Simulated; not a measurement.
# B_i (void) in AlN (P6_3mc): charge-transition levels and formation energies

Charge states of B_i (void) in AlN (P6_3mc), set against the band edges. Model: a cell of 72 host atoms with 1 B put in.

Main program and level: unnamed code; place-levels on r2SCAN runs: charge-transition levels and formation energies with image-charge correction and potential alignment at the atomic sites; PAW set soft_1.

### 1. Set-up

The cell holds 73 atoms: 36 Al, 36 N and 1 B. Cell: a = 9.320 Å, b = 9.320 Å, c = 9.956 Å, α = 90.0°, β = 90.0°, γ = 120.0°. It derives from AlN (space group P6_3mc). Nearest the centre at fractional (0.667, 0.667, 0.345): B73 at 0.00 Å, Al65 at 2.03 Å, N67 at 2.03 Å, Al41 at 2.03 Å, N43 at 2.03 Å, N35 at 2.03 Å, Al33 at 2.03 Å, Al66 at 2.36 Å.

Coordinates:

```xyz
73
Lattice="9.3196 0.0000 0.0000 -4.6598 8.0710 0.0000 0.0000 0.0000 9.9565" Properties=species:S:1:pos:R:3 pbc="T T T"
Al    1.5533    0.8968    2.4852
Al    0.0000    1.7936    4.9743
N     1.5533    0.8968    4.3848
N     0.0000    1.7936    1.8957
Al    1.5533    0.8968    7.4634
Al    0.0000    1.7936    9.9525
N     1.5533    0.8968    9.3631
N     0.0000    1.7936    6.8739
Al    0.0000    3.5871    2.4852
Al   -1.5533    4.4839    4.9743
N     0.0000    3.5871    4.3848
N    -1.5533    4.4839    1.8957
Al    0.0000    3.5871    7.4634
Al   -1.5533    4.4839    9.9525
N     0.0000    3.5871    9.3631
N    -1.5533    4.4839    6.8739
Al   -1.5533    6.2774    2.4852
Al   -3.1065    7.1742    4.9743
N    -1.5533    6.2774    4.3848
N    -3.1065    7.1742    1.8957
Al   -1.5533    6.2774    7.4634
Al   -3.1065    7.1742    9.9525
N    -1.5533    6.2774    9.3631
N    -3.1065    7.1742    6.8739
Al    4.6598    0.8968    2.4852
Al    3.1065    1.7936    4.9743
N     4.6598    0.8968    4.3848
N     3.1065    1.7936    1.8957
Al    4.6598    0.8968    7.4634
Al    3.1065    1.7936    9.9525
N     4.6598    0.8968    9.3631
N     3.1065    1.7936    6.8739
Al    3.1065    3.5871    2.4852
Al    1.5533    4.4839    4.9743
N     3.1065    3.5871    4.3848
N     1.5533    4.4839    1.8957
Al    3.1065    3.5871    7.4634
Al    1.5533    4.4839    9.9525
N     3.1065    3.5871    9.3631
N     1.5533    4.4839    6.8739
Al    1.5533    6.2774    2.4852
Al    0.0000    7.1742    4.9743
N     1.5533    6.2774    4.3848
N     0.0000    7.1742    1.8957
Al    1.5533    6.2774    7.4634
Al    0.0000    7.1742    9.9525
N     1.5533    6.2774    9.3631
N     0.0000    7.1742    6.8739
Al    7.7663    0.8968    2.4852
Al    6.2130    1.7936    4.9743
N     7.7663    0.8968    4.3848
N     6.2130    1.7936    1.8957
Al    7.7663    0.8968    7.4634
Al    6.2130    1.7936    9.9525
N     7.7663    0.8968    9.3631
N     6.2130    1.7936    6.8739
Al    6.2130    3.5871    2.4852
Al    4.6598    4.4839    4.9743
N     6.2130    3.5871    4.3848
N     4.6598    4.4839    1.8957
Al    6.2130    3.5871    7.4634
Al    4.6598    4.4839    9.9525
N     6.2130    3.5871    9.3631
N     4.6598    4.4839    6.8739
Al    4.6598    6.2774    2.4852
Al    3.1065    7.1742    4.9743
N     4.6598    6.2774    4.3848
N     3.1065    7.1742    1.8957
Al    4.6598    6.2774    7.4634
Al    3.1065    7.1742    9.9525
N     4.6598    6.2774    9.3631
N     3.1065    7.1742    6.8739
B     3.1065    5.3807    3.4350
```

The host's dielectric constants go in as inputs: (4.49, 4.49, 4.72) for the electrons alone, (8.15, 8.15, 9.65) with the ions, computed on the host (DFPT, PBEsol, on the r2SCAN cell), and a cell off the functional's own equilibrium shifts the ionic part.

The cell's shortest repeat is 9.3 Å.

### 2. The runs of each charge state

A transition level is the Fermi level at which two charge states cost the same, so each charge needs its own total energy, at its own relaxed structure.

Each atom starts 0.05 Å or so off its site in a random direction: a symmetric start keeps its symmetry, and would miss off-centre moves and Jahn–Teller distortions. Forces are taken at one point at (¼, ¼, ¼). The cell holds 1 electron more than the neutral one, with a uniform background that keeps it neutral on the whole.

The sampling was tested on the host first: at the k-points planned (1x1x1 shifted 0.25 0.25 0.25) its energy lies -0.014 eV an atom from the dense-mesh value, under the bound of 0.02 eV set for this test; that bounds the host's error, not the defect's.

One of the inputs; charge, spin and start change from state to state.

qm1.relax/input.yaml

```yaml
crystal:
  lattice:
    - [3.10652185, 3.0e-08, 0.0]
    - [-1.55326095, 2.69032682, 0.0]
    - [0.0, 0.0, 4.97823886]
  atoms:
    - { symbol: Al, position: [0.66666667, 0.33333333, 0.49920333] }
    - { symbol: Al, position: [0.33333333, 0.66666667, 0.99920333] }
    - { symbol: "N", position: [0.66666667, 0.33333333, 0.88079667] }
    - { symbol: "N", position: [0.33333333, 0.66666667, 0.38079667] }
  supercell: [3, 3, 2]
  defects:
    - { interstitial: { symbol: B, position: [0.666667, 0.666667, 0.345] } }
total_charge: -1
basis:
  ecutwfc: 500
  xc_grid: 2
hamiltonian:
  xc: r2scan
  pseudopotentials: { kind: paw, paw: { folder: soft_1 } }
kpoints:
  mp_grid: { grid: [1, 1, 1], shift: [0.25, 0.25, 0.25] }
scf:
  occupations: { method: fixed }
  max_iter: 60
output:
  forces: true
  charged_corrections: { epsilon: [4.49, 4.49, 4.72], static_epsilon: [8.15, 8.15, 9.65] }
relax:
  f_tol: 0.02
  max_steps: 80
  random_displacement: { amplitude: 0.05, seed: 1222 }
checkpoint:
  write: "../qm1.relax.run"
  compress: false
  write_wavefunctions: true
  write_every: 100000
```

The run is started by

```bash
dft run input.yaml --threads 4 --pin off --max-ram 7536MiB --backend cpu --events-out ev --progress --plain --runs-dir out
```

Defect states can disperse in a cell of this size, so the energy is taken again at a 2×2×2 shifted mesh, on the relaxed structure.

The run of this state that the levels use, under r2SCAN:

qm1.point/input.yaml

```yaml
crystal:
  checkpoint: "../qm1.relax.run"
  host: checkpoint
total_charge: -1
basis:
  ecutwfc: 500
  xc_grid: 2
hamiltonian:
  xc: r2scan
  pseudopotentials: { kind: paw, paw: { folder: soft_1 } }
kpoints:
  mp_grid: { grid: [2, 2, 2], shift: [0.5, 0.5, 0.5] }
scf:
  occupations: { method: fermi_dirac, width: 0.01 }
  max_iter: 60
output:
  forces: true
  eigenvalues: true
  charged_corrections:
    epsilon: [4.49, 4.49, 4.72]
    static_epsilon: [8.15, 8.15, 9.65]
    defect_position: [0.666667, 0.666667, 0.345]
  eigenstates: { localisation: true }
  populations: true
  band_densities: [{ bands: [v1, v1] }, { bands: [c1, c1] }]
  write_density: true
  write_potential: true
  volumetric_format: npy
checkpoint:
  read: "../qm1.relax.run"
  write: "../qm1.point.run"
  compress: false
  write_wavefunctions: false
  write_every: 100000
```

Relaxations under r2SCAN at one point at (¼, ¼, ¼); times on 4 threads of Arm Neoverse V1, shared host:

| charge | moment (μB) | occupations | outcome | steps | largest displacement against the far atoms (Å) | time |
| --- | --- | --- | --- | --- | --- | --- |
| −1 | 0 | fixed | converged | 24 | 1.82 | 4.5 min |
| 0 | 1 | fixed | converged | 20 | 1.78 | 10 min |
| +1 | 0 | fixed | converged | 8 | 0.45 | 98 s |
| +2 | 1 | fixed | converged | 8 | 0.56 | 3.9 min |
| −1 | 2 | fixed | converged | 15 | 0.67 | 6.9 min |

Single points under r2SCAN at a 2×2×2 shifted mesh; times on 4 threads of Arm Neoverse V1, shared host:

| charge | moment (μB) | occupations | outcome | time |
| --- | --- | --- | --- | --- |
| −1 | 0 | fermi-dirac | converged | 81 s |
| 0 | 1 | fermi-dirac | converged | 3.7 min |
| +1 | 0 | fermi-dirac | converged | 80 s |
| +2 | 1 | fermi-dirac | converged | 3.3 min |
| −1 | 2 | fermi-dirac | converged | 2.8 min |

Distances (Å) from B73 to the nearest atoms after relaxation with r2SCAN:

| charge | moment (μB) | 1. | 2. | 3. | 4. | 5. | 6. |
| --- | --- | --- | --- | --- | --- | --- | --- |
| −1 | 0 | N 1.40 | Al 1.97 | Al 1.98 | Al 2.32 | Al 2.35 | N 2.89 |
| −1 | 2 | N 1.48 | Al 2.03 | Al 2.03 | Al 2.03 | Al 2.31 | Al 2.32 |
| 0 | 1 | N 1.34 | Al 1.94 | Al 2.12 | Al 2.36 | Al 2.39 | N 2.82 |
| +1 | 0 | N 1.70 | N 1.70 | N 1.70 | Al 2.22 | Al 2.22 | Al 2.22 |
| +2 | 1 | N 1.61 | N 1.61 | N 1.61 | Al 2.24 | Al 2.24 | Al 2.24 |

### 3. place-levels, r2SCAN

A charged cell interacts with its images and the background, and its potential has another zero than the host's. place-levels removes the first by a point-charge model, screened by the static dielectric constant since the ions have relaxed around the charge, and the second by comparing potentials at atoms far from the defect.

The host is a run of the defect-free crystal in the same cutoffs, grids and k-points, so that basis and sampling errors cancel in part in the differences. The host is run in a cell of 8 atoms on a matching mesh. Its band edges are searched through the zone by a band path, so the gap is smaller than, or equal to, that on the mesh. Chemical potentials are energies per atom of B (alpha-rhombohedral (B12)), run with the same functional and cutoff.

levels.point.yaml

```yaml
host:
  run: host.point.run
states: [qm1.point.run, q0_M1.point.run, qp1.point.run, qp2_M1.point.run, qm1_M2.point.run]
geometry_from:
  qm1.point.run: qm1.relax.run
  q0_M1.point.run: q0_M1.relax.run
  qp1.point.run: qp1.relax.run
  qp2_M1.point.run: qp2_M1.relax.run
  qm1_M2.point.run: qm1_M2.relax.run
  host.point.run: host.relax.run
chemical_potentials:
  B:
    energy: -156.554104
    dataset: <sha256 of the dataset>
epsilon: [4.49, 4.49, 4.72]
static_epsilon: [8.15, 8.15, 9.65]
vertical:
  - { from: qm1.point.run, to: qm1.point_neutral.run }
  - { from: qp1.point.run, to: qp1.point_neutral.run }
  - { from: qp2_M1.point.run, to: qp2_M1.point_neutral.run }
  - { from: qm1_M2.point.run, to: qm1_M2.point_neutral.run }
```

The run is started by

```bash
dft place-levels levels.point.yaml -- --threads 4 --pin off --max-ram 7536MiB
```

Numbers of over 12 decimals in the logs are rounded to 6 here.

Output:

```text
[... repeated set-up lines and file paths are left out, and long positions are rounded to six places ...]
(+2/+1) 2.226 eV above the valence edge, 2.652 eV under the conduction edge
(+1/0) 2.871 eV above the valence edge, 2.007 eV under the conduction edge
(0/-1) 4.025 eV above the valence edge, 0.852 eV under the conduction edge
formation energy of charge +2: +1.429 eV with the Fermi level at the valence edge
formation energy of charge +1: +3.655 eV with the Fermi level at the valence edge
formation energy of charge 0: +6.526 eV with the Fermi level at the valence edge
formation energy of charge -1: +10.551 eV with the Fermi level at the valence edge
vertical -1 to 0: no energy, since no alignment is typed
  the change from vertical[0].from (qm1.point.run) to vertical[0].to (qm1.point_neutral.run): by its potential at epsilon [4.49, 4.49, 4.72] it stands at 0.551 0.782 0.441, with an rms radius of about 1.4 Å (1.1 0.5 0.7 Å across the planes of the cell's [...]
vertical +1 to 0: no energy, since no alignment is typed
  the change from vertical[1].from (qp1.point.run) to vertical[1].to (qp1.point_neutral.run): by its potential at epsilon [4.49, 4.49, 4.72] it stands at 0.505 0.828 0.494, with an rms radius of about 3.7 Å (2.4 2.4 1.4 Å across the planes of the cell's [...]
vertical +2 to 0: no energy, since no alignment is typed
  the change from vertical[2].from (qp2_M1.point.run) to vertical[2].to (qp2_M1.point_neutral.run): by its potential at epsilon [4.49, 4.49, 4.72] it stands at 0.619 0.714 0.422, with an rms radius of about 3.0 Å (1.8 1.8 1.6 Å across the planes of the cell's [...]
vertical -1 to 0: no energy, since no alignment is typed
  the change from vertical[3].from (qm1_M2.point.run) to vertical[3].to (qm1_M2.point_neutral.run): by its potential at epsilon [4.49, 4.49, 4.72] it stands at 0.611 0.722 0.412, with an rms radius of about 1.5 Å (1.0 1.1 0.0 Å across the planes of the cell's [...]
  edges by r2scan, gap 4.878 eV; the host is sampled to repeats of 18.64 Å
  the defect's cells are sampled to repeats of 18.64 Å, like sampling
  charge +2: -33594.4733 eV with its correction of +1.356 eV, at epsilon [8.15, 8.15, 9.65], aligned at sites: +0.0814 eV, mean over 36 atomic sites at or beyond 4.66 Å from the defect at [0.6667, 0.6667, 0.3450], with -0.000000 for the charge's moments and [...]
  charge +1: -33585.3290 eV with its correction of +0.515 eV, at epsilon [8.15, 8.15, 9.65], aligned at sites: +0.1084 eV, mean over 36 atomic sites at or beyond 4.66 Å from the defect at [0.6667, 0.6667, 0.3450], with -0.000000 for the charge's moments and [...]
  charge 0: +0.000 eV for its dipole among its images, +0.043 omitted
  charge -1: -33564.5965 eV with its correction of +0.117 eV, at epsilon [8.15, 8.15, 9.65], aligned at sites: +0.1456 eV, mean over 36 atomic sites at or beyond 4.66 Å from the defect at [0.6667, 0.6667, 0.3450], with -0.000001 for the charge's moments and [...]
  charge -1: states[4] (qm1_M2.point.run) stands 1.171 eV higher, with a moment of 2.00 μB against 0.00
  of states[3] (qp2_M1.point.run): it parts from the run at its places by a charge that spreads by about 1.8 Å along one vector (1.4 Å or more is wide), by its potential at epsilon [4.49, 4.49, 4.72], taken for that of held ions (one typed too small widens [...]
  of states[2] (qp1.point.run): it parts from the run at its places by a charge that spreads by about 2.4 Å along one vector (1.4 Å or more is wide), by its potential at epsilon [4.49, 4.49, 4.72], taken for that of held ions (one typed too small widens it), [...]
  of states[1] (q0_M1.point.run): its alignment with the host at atomic sites is doubtful: the mean over the far sites moves by -0.0633 eV from their farther parts to their nearer, more than 0.05 eV. [...]
  of states[0] (qm1.point.run): its alignment with the host at atomic sites is doubtful: the mean over the far sites moves by -0.0630 eV from their farther parts to their nearer, more than 0.05 eV. [...]
  of states[4] (qm1_M2.point.run): stability_check_not_made
  of vertical[0].from (qm1.point.run): its displacements don't fall off away from the defect: farther atoms stand 0.034 Å off the host's places. [...]
  of vertical[0].to (qm1.point_neutral.run): its displacements don't fall off away from the defect: farther atoms stand 0.034 Å off the host's places. [...]
  of vertical[1].from (qp1.point.run): its displacements don't fall off away from the defect: farther atoms stand 0.018 Å off the host's places. [...]
  of vertical[1].to (qp1.point_neutral.run): its displacements don't fall off away from the defect: farther atoms stand 0.018 Å off the host's places. [...]
  of vertical[2].from (qp2_M1.point.run): its displacements don't fall off away from the defect: farther atoms stand 0.021 Å off the host's places. [...]
  of vertical[2].to (qp2_M1.point_neutral.run): its displacements don't fall off away from the defect: farther atoms stand 0.021 Å off the host's places. [...]
  of vertical[3].from (qm1_M2.point.run): stability_check_not_made
  of vertical[3].to (qm1_M2.point_neutral.run): it set out from the moments of a save, which an earlier run chose (saved_moments_taken); stability_check_not_made
```

Elapsed: 0.64 s, on 4 threads of Arm Neoverse V1, shared host.

(Continued in part 2 of 2.)

[Logs are printed without paths, hosts, clocks, repeated set-up lines and the standing remarks that a program may print on its own settings, such as how far it seeks lower states.]

[Hosts, paths, dates, database ids (printed as entryN), source tags and the programs' standing remarks are cut or masked in the printed files.]

[Where a table of states has a column of steps, it counts the stored structures, which are thinned; the runs took as many ionic steps or more.]

[A defect's name tells the site on which it was built; relaxed atoms can leave that site.]

[For some hosts the program warned that the k-mesh of the response run may be too coarse for force constants and the static dielectric constant; such warnings are not shown here.]
